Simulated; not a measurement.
# Ta_Hf in HfO2 (P2_1/c), charge 0, part 2 of 2

Aim: the structure, spin and electronic states of Ta_Hf in HfO2 (P2_1/c) with charge 0. The model is a cell of 96 host atoms with 1 Hf taken out and 1 Ta put in.

Plane-wave PAW DFT, r2SCAN; relaxation and single points of a defect supercell.

So far: The starting structure; Relaxing the atoms, r2SCAN.

## Step 3: Levels and charges at this geometry

Level of this step: plane-wave PAW DFT, r2SCAN; single point of a neutral defect supercell on the structure relaxed with r2SCAN; PAW set soft_1.

Defect states can disperse in a cell of this size, so the energy is taken again at a 2×2×2 shifted mesh, on the relaxed structure. This run also reports how far each state near the gap is spread, and the spin density at the nuclei.

The sampling is now a 2×2×2 shifted mesh.

Contents of q0_M1.point/input.yaml:

```yaml
crystal:
  checkpoint: "../q0_M1.relax.run"
  host: checkpoint
basis:
  ecutwfc: 500
  xc_grid: 2
hamiltonian:
  xc: r2scan
  pseudopotentials: { kind: paw, paw: { folder: soft_1 } }
kpoints:
  mp_grid: { grid: [2, 2, 2], shift: [0.5, 0.5, 0.5] }
magnetization:
  spin_polarized: true
  initial_magnetization: 1
  spin_locking: { lock_magnetization: hard }
scf:
  occupations: { method: fermi_dirac, width: 0.01 }
  max_iter: 100
output:
  forces: true
  eigenvalues: true
  charged_corrections:
    epsilon: [[5.04, 0.0, 0.14], [0.0, 5.07, 0.0], [0.14, 0.0, 4.75]]
    static_epsilon: [[20.65, 0.0, 1.35], [0.0, 18.84, 0.0], [1.35, 0.0, 15.26]]
    defect_position: [0.638089, 0.520914, 0.604131]
  eigenstates: { localisation: true }
  populations: true
  efg: {}
checkpoint:
  read: "../q0_M1.relax.run"
  write: "../q0_M1.point.run"
  compress: false
  write_wavefunctions: false
  write_every: 100000
```

Run with:

```bash
$ dft run input.yaml --threads 5 --pin off --max-ram 37683MiB --backend cuda --events-out ev --progress --plain --runs-dir out
```

Numbers of over 12 decimals in the logs are rounded to 6 here.

Output:

```text
[...]
crystal.checkpoint: the structure is that of <dir>, a `relax` run, at its step 8: its result, under r2scan at a charge of 0 e; 96 atoms read, 0 with a starting moment; crystal.structure_sha256 for this input is
Hf, Ta: output.efg is read without spin–orbit coupling, which moves field gradients at and beside such atoms by some per cent and up to a factor of two; PAW files take it under magnetization.noncollinear and magnetization.spin_orbit
[...]
concurrent solve slots: 4 of 5 are kept, ahead of what memory takes: no pass of the eigensolver takes more rounds on 4
[...]
GPU FFT provider: cuFFT
GPU libraries: cuBLAS 13.8.2, cuFFT 12.4.0, cuSOLVER 12.3.4
Crystal: 96 atoms, lattice volume = 1107.655 Å³
Basis set: ecut = 500 eV, 28081 PW (Γ), exchange–correlation on 150×160×160 points (8 copies of the dense FFT grid, shifted against one another)
Bands: 723, of which v1, the nominal top of the filled ones, is band 602 counted from 1 (601 counted from 0)
Symmetry: 1 space group operations
[...]
k-points: 4 of 8 (time reversal used)
[...]
Stability of the state it starts from, as read at its close in the collinear treatment: not read, because the mixer in use, unlike msr1, does not test its closes by its own steps (another_mixer); its run was given moments
Starting moments: Σ|m| = 1 μB on 96 of 96 sites; this step starts from the density that it was given
[...]
GPU buffer pool allocated for 480000 grid points (all kernels)
[...]
SCF iter   8: F=-534277.042170 eV  HF=-534277.042170 eV  |F-HF|=4.66e-10  |Δ(HF+E_count)|=   1.21e-8  Δρ=4.81e-7 (↑4.42e-7 ↓4.81e-7)  dr2=6.67e-9  dr2_τ=1.44e-10  dr2_m=2.86e-10  M=1.000 μB ∫|m|=1.087 μB  ethr=4.85e-12  ⟨swp⟩=4.5  Hψ=19197  notcnv=0
SCF 1 converged in 8 iterations: F = -534277.042170 eV  dr2 = 6.67e-9
[...]
some or all of what a close reads of its open shells is tried by no SCF: some or all of their fillings by name were not asked, since the model of its bands would take too long in so large a cell. [...]
this state was not tested for a lower state beside it, because the mixer in use, unlike msr1, does not test its closes by its own steps (another_mixer; see scf.mixing.algorithm and scf.lower_state_search)
SCF converged after 8 iterations
Magnetization: 1.0000 μB (602.0000 up, 601.0000 down)
Absolute magnetization: 1.0962 μB (∫|ρ↑−ρ↓|, with the PAW one-centre terms)
[...]
Per-site moments (μB) at R_I (Å): [(0.000436278, 0.842137), (0.000835435, 0.839590), (6.524080817447235e-5, 0.841016), [... 93 left out ...]
Free energy (F): -534277.042170 eV
[...]
Internal energy: -534277.042170 eV  (E = F + TS)
E sigma→0 (E₀):  -534277.042170 eV
Fermi energy:    16.681637 (↑ 16.681637, ↓ 14.815729) eV
[...]
--- Forces (eV/Å), atoms counted from 1 ---
  atom   1  Hf     0.00258304     0.00001375    -0.00469418
  atom   2  Hf    -0.00615822    -0.00243540    -0.00890180
  [... 19 atoms left out ...]
  atom  22  O     -0.01724989    -0.00536438     0.00674515
  [... 30 atoms left out ...]
  atom  53  O     -0.00148893     0.00618553    -0.00066630
  [... 9 atoms left out ...]
  atom  63  Hf     0.00021618     0.00019963    -0.00110121
  [... 4 atoms left out ...]
  atom  68  O      0.00222746    -0.01017635     0.01438586
  [... 15 atoms left out ...]
  atom  84  O      0.00465332     0.00364173    -0.00318835
  [... 3 atoms left out ...]
  atom  88  Ta    -0.00911254     0.00065696    -0.00038383
  [... 1 atom left out ...]
  atom  90  O     -0.00409756     0.00364336     0.00292650
  atom  91  O      0.01080748     0.00722958    -0.01094146
  [... 1 atom left out ...]
  atom  93  O      0.00644809    -0.01079441     0.00246296
  [... 3 atoms left out ...]
  max |Σ_I F_I| component: 2.35e-3 eV/Å
--- PAW observables at the nuclei: V_zz in 10²¹ V/m², potentials from the cell's mean, atoms counted from 1 ---
  [... 2 lines on atoms farther from the defect left out ...]
  atom   2  Hf V_zz =   +11.663170   η = 0.4528   by run symmetry: allowed
            electrostatic potential = -14185.013817 V   contact ρ = 8672075.020452 e/Å³   contact ρ_s (e/Å³): all electrons +0.190455, valence +0.186849
  [... 38 lines on atoms farther from the defect left out ...]
  atom  22  O  V_zz =    +2.470437   η = 0.8242   by run symmetry: allowed
[...]
atom  53  O  V_zz =    +2.123588   η = 0.3295   by run symmetry: allowed
[...]
atom  63  Hf V_zz =   +11.283488   η = 0.2762   by run symmetry: allowed
[...]
atom  68  O  V_zz =    +1.804381   η = 0.7863   by run symmetry: allowed
[...]
atom  84  O  V_zz =    -1.777039   η = 0.7800   by run symmetry: allowed
[...]
atom  88  Ta V_zz =   -31.177022   η = 0.9760   by run symmetry: allowed
[...]
atom  90  O  V_zz =    -1.276248   η = 0.2691   by run symmetry: allowed
[...]
atom  91  O  V_zz =    -1.869641   η = 0.9999   by run symmetry: allowed
[...]
atom  93  O  V_zz =    +2.486762   η = 0.8987   by run symmetry: allowed
[...]
--- Band table (eV; the first three rows and the last of 8) ---
[...]
[... further k-points left out ...]
--- Löwdin populations: 96 sites ---
  site symbol       q [e]    m [muB]
     0     Hf     24.4920     0.0013
     1     Hf     24.4908     0.0038
  [... 19 atoms left out ...]
    21      O      6.6811     0.0063
  [... 30 atoms left out ...]
    52      O      6.7217     0.0011
  [... 9 atoms left out ...]
    62     Hf     24.5041     0.0225
  [... 4 atoms left out ...]
    67      O      6.7248     0.0101
  [... 15 atoms left out ...]
    83      O      6.6789    -0.0026
  [... 3 atoms left out ...]
    87     Ta     11.4329     0.7708
  [... 1 atom left out ...]
    89      O      6.7216     0.0046
    90      O      6.7185     0.0090
  [... 1 atom left out ...]
    92      O      6.6805     0.0031
  [... 3 atoms left out ...]
  spilling = 0.002738 (of n_electrons = 1203.000000)
```

It took 43 s on 1 × NVIDIA H100 80GB HBM3 with 5 threads of AMD EPYC 7R13 (Zen 3), shared host; peak memory 5.3 GiB; 3 min of CPU time.

The column dr2 measures how far the density is from self-consistency, as an energy; F and HF (Harris–Foulkes) agree once it is small.

Under r2SCAN at a 2×2×2 shifted mesh the largest force component on this structure is 0.02 eV/Å.

States next to the filling edge at the first k-point, on the run's own zero (eigenstates.tsv). The participation number counts the atoms that a state is spread over, of 96; bands count from 0.

| spin | band | energy (eV) | occupation | participation | largest share on | share |
| --- | --- | --- | --- | --- | --- | --- |
| down | 595 | 12.073 | 1.00 | 40.6 | O21 | 0.05 |
| down | 596 | 12.085 | 1.00 | 42.4 | O22 | 0.04 |
| down | 597 | 12.165 | 1.00 | 65.4 | O69 | 0.03 |
| down | 598 | 12.205 | 1.00 | 41.6 | O9 | 0.04 |
| down | 599 | 12.400 | 1.00 | 30.3 | O72 | 0.05 |
| down | 600 | 12.435 | 1.00 | 31.8 | O21 | 0.05 |
| down | 601 | 17.219 | 0.00 | 16.8 | Ta88 | 0.22 |
| down | 602 | 17.350 | 0.00 | 62.0 | Ta88 | 0.05 |
| down | 603 | 17.402 | 0.00 | 27.8 | Ta88 | 0.15 |
| down | 604 | 17.509 | 0.00 | 49.9 | Ta88 | 0.07 |
| down | 605 | 17.651 | 0.00 | 54.4 | Ta88 | 0.05 |
| up | 596 | 12.080 | 1.00 | 42.9 | O57 | 0.04 |
| up | 597 | 12.162 | 1.00 | 65.1 | O69 | 0.03 |
| up | 598 | 12.202 | 1.00 | 41.5 | O21 | 0.04 |
| up | 599 | 12.397 | 1.00 | 30.0 | O72 | 0.05 |
| up | 600 | 12.433 | 1.00 | 31.3 | O21 | 0.05 |
| up | 601 | 16.363 | 1.00 | 3.2 | Ta88 | 0.55 |
| up | 602 | 17.000 | 0.00 | 4.6 | Ta88 | 0.45 |
| up | 603 | 17.349 | 0.00 | 58.8 | Hf76 | 0.03 |
| up | 604 | 17.433 | 0.00 | 56.4 | Hf16 | 0.04 |
| up | 605 | 17.544 | 0.00 | 61.2 | Hf27 | 0.04 |
| up | 606 | 17.655 | 0.00 | 53.1 | Hf62 | 0.04 |

Under r2SCAN at the first k-point of a 2×2×2 shifted mesh, the highest filled state is spin up, spread over 3 of 96 atoms, and the lowest empty one, 0.64 eV above it, is spin up, spread over 5 of 96 atoms.

Valence electrons by atom (Löwdin), nearest atoms first, with the excess over far atoms of the same element, which can also hold differences between inequivalent host sites (the log counts sites from 0):

| atom | distance from the centre (Å) | electrons | excess |
| --- | --- | --- | --- |
| Ta88 | 0.03 | 11.433 | - |
| O93 | 2.00 | 6.680 | -0.022 |
| O22 | 2.02 | 6.681 | -0.022 |
| O84 | 2.08 | 6.679 | -0.024 |
| O68 | 2.11 | 6.725 | 0.022 |
| O91 | 2.17 | 6.719 | 0.016 |
| O90 | 2.22 | 6.722 | 0.019 |
| O53 | 2.22 | 6.722 | 0.019 |

The largest moments in the atoms' spheres: Ta88 0.35, O68 0.01, O91 0.01, Hf15 0.01, O90 0.01, O22 0.01 μB.

Isotropic hyperfine couplings from the contact spin densities (Fermi contact term with core polarisation, no dipolar part), the largest:

| atom | isotope | distance from the centre (Å) | contact spin density (e/Å³) | A (MHz) |
| --- | --- | --- | --- | --- |
| Ta88 | 181Ta | 0.03 | -4.85 | -389.8 |
| Hf85 | 177Hf | 3.41 | 0.876 | 23.5 |
| Hf50 | 177Hf | 3.46 | 0.312 | 8.4 |
| Hf61 | 177Hf | 4.02 | 0.215 | 5.8 |
| Hf63 | 177Hf | 3.40 | -0.197 | -5.3 |
| Hf2 | 177Hf | 3.30 | 0.190 | 5.1 |
| Hf49 | 177Hf | 4.03 | 0.165 | 4.4 |
| Hf15 | 177Hf | 3.90 | 0.0989 | 2.7 |
| Hf62 | 177Hf | 3.54 | 0.0864 | 2.3 |
| O91 | 17O | 2.17 | 0.0258 | -2.3 |

From the caveats of place-levels on the r2SCAN run of this state at a 2×2×2 shifted mesh, each cut to its opening words:

- charge 0 (1 μB): flagged: stability check not made

## Step 4: What came out

```json
{
 "charge": "0",
 "total moment": "1.00 μB, locked in the input",
 "energy gained in the first finished relaxation of this state as set up": "2.27 eV, from the randomly displaced start",
 "largest displacement from the ideal sites": "0.07 Å",
 "neighbours of Ta88": "O 2.01, O 2.04, O 2.07, O 2.13, O 2.14, O 2.21, O 2.22 Å",
 "move of Ta88 off its site": "0.03 Å",
 "highest filled state at the first k-point": "spin up, spread over 3 of 96 atoms",
 "lowest empty state at the first k-point": "0.64 eV above it, spin up, spread over 5 of 96 atoms",
 "largest contact hyperfine coupling": "-390 MHz (181Ta, Ta88)"
}
```

In words: At charge 0 the cell relaxes by 2.27 eV from its start (a figure that depends in part on that start) in its first finished relaxation; after the last one (r2SCAN) atoms stand up to 0.07 Å from the ideal sites; at the first k-point the highest filled state is spread over 3 of 96 atoms and the lowest empty one lies 0.64 eV above it. place-levels (r2SCAN) holds charge 0 at 1 μB, and puts (+1/0) at 3.88 eV and (0/−1) at 4.34 eV above the valence top, with a gap of 4.60 eV. The energy fell by 2.266 eV from the randomly displaced start; against the sites as typed, O68 ends farthest off, by 0.07 Å, once the mean shift is taken out. Keep in mind: r2SCAN makes the gap too small and tends to spread out bound carriers; spin–orbit coupling, which can matter with heavy atoms, is left out.

[Logs are printed without paths, hosts, clocks, repeated set-up lines and the standing remarks that a program may print on its own settings, such as how far it seeks lower states.]

[Hosts, paths, dates, database ids (printed as entryN), source tags and the programs' standing remarks are cut or masked in the printed files.]

[A defect's name tells the site on which it was built; relaxed atoms can leave that site.]

[For some hosts the program warned that the k-mesh of the response run may be too coarse for force constants and the static dielectric constant; such warnings are not shown here.]
